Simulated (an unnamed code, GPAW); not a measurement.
# Nb2SiO2 (model structure): what the settings do to the optical spectrum, part 2 of 2

Aim: to see which settings the spectrum of Nb2SiO2 (model structure) depends on. The structure is a model built here, which may or may not match a known phase. It was built so: All C replaced by Si and S replaced by O in the P-3m1 structure of Nb2CS2. The cell is first relaxed with the unnamed code.

GPAW 26.7.0; DFT, LDA, plane-wave PAW (GPAW data sets), scalar-relativistic, RPA, optical limit.

So far. Step 3 (Ground state): There are states at the Fermi level within the smearing, so the occupations stay smeared and the carriers get a Drude term. Step 6 (Fewer bands): The Im ε (base run) has a distinct peak at 1.91 eV. 

### Step 7. Carrier damping, 0.01 eV

The carriers' scattering rate is a typed number in the Drude term.

The input, df.py:

```python
from gpaw.response.df import DielectricFunction

df = DielectricFunction('full.gpw', frequencies={'type': 'nonlinear', 'domega0': 0.03, 'omega2': 8},
                        ecut=30,
                        eta=0.1,
                        nbands=45,
                        rate=0.01,
                        txt='df.txt')
for direction in ['x']:
    df.get_dielectric_function(xc='RPA', direction=direction, filename=f'df_{direction}.csv')
```

On the command line:

```console
OMP_NUM_THREADS=1 python df.py
```

Numbers of over 12 decimals in the logs are rounded to 6 here.

The log of the run:

```text
Using integrator: PointIntegrator
NonLinearFrequencyDescriptor(from 0.000 to 76.487 eV, 515 points)
Nonperiodic BCs:  [False False False]
Using integrator: PointIntegrator
NonLinearFrequencyDescriptor(from 0.000 to 76.487 eV, 515 points)
Nonperiodic BCs:  [False False False]
Using integrator: PointIntegrator

Calculating chi0 body with:
    Ground state adapter containing:
    Number of spins: 1
    Number of kpoints: 864
    Number of irreducible kpoints: 100
    Number of completely occupied states: 18
    Number of partially occupied states: 23

[...]
Integral kind: spectral function wings

Calculating drude chi0 with:
    Number of frequency points:515
    Plasma frequency decay rate: 0.01 eV

    Ground state adapter containing:
    Number of spins: 1
    Number of kpoints: 864
    Number of irreducible kpoints: 100
    Number of completely occupied states: 18
    Number of partially occupied states: 23

Symmetries of q_c:
    Direct symmetries (Uq -> q): 12
    Indirect symmetries (TUq -> q): 0
In total 12 allowed symmetries.

100 groups of equivalent kpoints. 88.425926% reduction.

Integral kind: intraband
Plasma frequency:
[[3.85-0.j 0.  +0.j 0.  -0.j]
 [0.  +0.j 3.85-0.j 0.  -0.j]
 [0.  -0.j 0.  +0.j 1.3 -0.j]]
```

The Im ε has structure finer than the step of the table below, so its rows give means over 0.5 eV, whole bins alone (the curve runs from 0.619 to 17.6 eV). Peaks (eV: height): base run 1.91: 26.7; carrier damping, 0.01 eV 0.72: 41.8, 1.91: 25.9.

The runs together. Table of Im ε by photon energy; means over each step:

```csv
photon energy (eV),base run,"carrier damping, 0.01 eV"
1.0,38.8,33.0
1.5,23.4,21.7
2.0,23.9,23.2
2.5,16.2,15.8
3.0,9.66,9.45
3.5,10.2,10.1
4.0,9.46,9.37
4.5,8.74,8.67
5.0,8.71,8.67
5.5,6.71,6.67
6.0,6.38,6.36
6.5,6.66,6.64
7.0,7.16,7.14
7.5,6.17,6.16
8.0,4.73,4.72
8.5,4.74,4.74
9.0,4.90,4.89
9.5,3.79,3.79
10.0,2.75,2.74
10.5,2.73,2.73
11.0,2.42,2.41
11.5,1.61,1.61
12.0,1.48,1.48
12.5,1.29,1.28
13.0,1.28,1.28
13.5,1.19,1.19
14.0,1.09,1.08
14.5,0.814,0.812
15.0,0.717,0.715
15.5,0.701,0.700
16.0,0.737,0.736
16.5,0.731,0.730
17.0,0.878,0.877
```

### Step 8. ALDA kernel

The adiabatic LDA kernel adds short-range exchange and correlation to the response; in crystals it binds no excitons.

This step: DFT, LDA, plane-wave PAW (GPAW data sets), scalar-relativistic, linear-response TDDFT with the ALDA kernel, optical limit (GPAW 26.7.0).

The input, df.py:

```python
from gpaw.response.df import DielectricFunction

df = DielectricFunction('full.gpw', frequencies={'type': 'nonlinear', 'domega0': 0.03, 'omega2': 8},
                        ecut=30,
                        eta=0.1,
                        nbands=45,
                        rate=0.2,
                        txt='df.txt')
for direction in ['x']:
    df.get_dielectric_function(xc='ALDA', direction=direction, filename=f'df_{direction}.csv')
```

On the command line:

```console
OMP_NUM_THREADS=1 python df.py
```

The log of the run:

```text
Using integrator: PointIntegrator
NonLinearFrequencyDescriptor(from 0.000 to 76.487 eV, 515 points)
Nonperiodic BCs:  [False False False]
Using integrator: PointIntegrator
NonLinearFrequencyDescriptor(from 0.000 to 76.487 eV, 515 points)
Nonperiodic BCs:  [False False False]
Using integrator: PointIntegrator

Calculating chi0 body with:
    Ground state adapter containing:
    Number of spins: 1
    Number of kpoints: 864
    Number of irreducible kpoints: 100
    Number of completely occupied states: 18
    Number of partially occupied states: 23

[...]
Integral kind: spectral function wings

Calculating drude chi0 with:
    Number of frequency points:515
    Plasma frequency decay rate: 0.2 eV

    Ground state adapter containing:
    Number of spins: 1
    Number of kpoints: 864
    Number of irreducible kpoints: 100
    Number of completely occupied states: 18
    Number of partially occupied states: 23

Symmetries of q_c:
    Direct symmetries (Uq -> q): 12
    Indirect symmetries (TUq -> q): 0
In total 12 allowed symmetries.

100 groups of equivalent kpoints. 88.425926% reduction.

Integral kind: intraband
Plasma frequency:
[[3.85-0.j 0.  +0.j 0.  -0.j]
 [0.  +0.j 3.85-0.j 0.  -0.j]
 [0.  -0.j 0.  +0.j 1.3 -0.j]]
```

The Im ε has structure finer than the step of the table below, so its rows give means over 0.5 eV, whole bins alone (the curve runs from 0.619 to 17.6 eV). Peaks (eV: height): base run 1.91: 26.7; ALDA kernel 1.91: 26.8.

The runs together. Table of Im ε by photon energy; means over each step:

```csv
photon energy (eV),base run,ALDA kernel
1.0,38.8,38.8
1.5,23.4,23.5
2.0,23.9,24.0
2.5,16.2,16.2
3.0,9.66,9.68
3.5,10.2,10.2
4.0,9.46,9.47
4.5,8.74,8.75
5.0,8.71,8.77
5.5,6.71,6.73
6.0,6.38,6.41
6.5,6.66,6.70
7.0,7.16,7.28
7.5,6.17,6.18
8.0,4.73,4.76
8.5,4.74,4.82
9.0,4.90,4.95
9.5,3.79,3.81
10.0,2.75,2.78
10.5,2.73,2.76
11.0,2.42,2.44
11.5,1.61,1.63
12.0,1.48,1.51
12.5,1.29,1.31
13.0,1.28,1.31
13.5,1.19,1.21
14.0,1.09,1.10
14.5,0.814,0.820
15.0,0.717,0.731
15.5,0.701,0.718
16.0,0.737,0.765
16.5,0.731,0.754
17.0,0.878,0.906
```

### Step 9. What came out

The carriers' damping of 0.2 eV is typed, not computed; it shapes the response at the lowest energies. The run has no spin polarisation; magnetic order or correlation, untested here, could change the spectrum. The curves end at 18 eV, about where the summed bands run out. In this version of GPAW the matrix elements of the optical limit are incomplete, which can lower ε − 1 by up to a tenth where first-row anions or d states rule, and shift it by more in d metals. GPAW's carrier term has the form −ωp²/(ω + i·rate)², which damps like twice the rate and fails at low energy, so the curves leave the lowest energies out. In the base run the sum runs over mesh points 0.20 Å⁻¹ apart with no interpolation, so peaks are partly noise of the mesh, and the Drude plasma energy, a sum over the Fermi surface, isn't converged.

[Machine, clock and banner lines and Python warnings are left out of the logs.]

[Logs are printed without paths, hosts, clocks, repeated set-up lines and the standing remarks that a program may print on its own settings, such as how far it seeks lower states.]

[Hosts, paths, dates, database ids (printed as entryN), source tags and the programs' standing remarks are cut or masked in the printed files.]
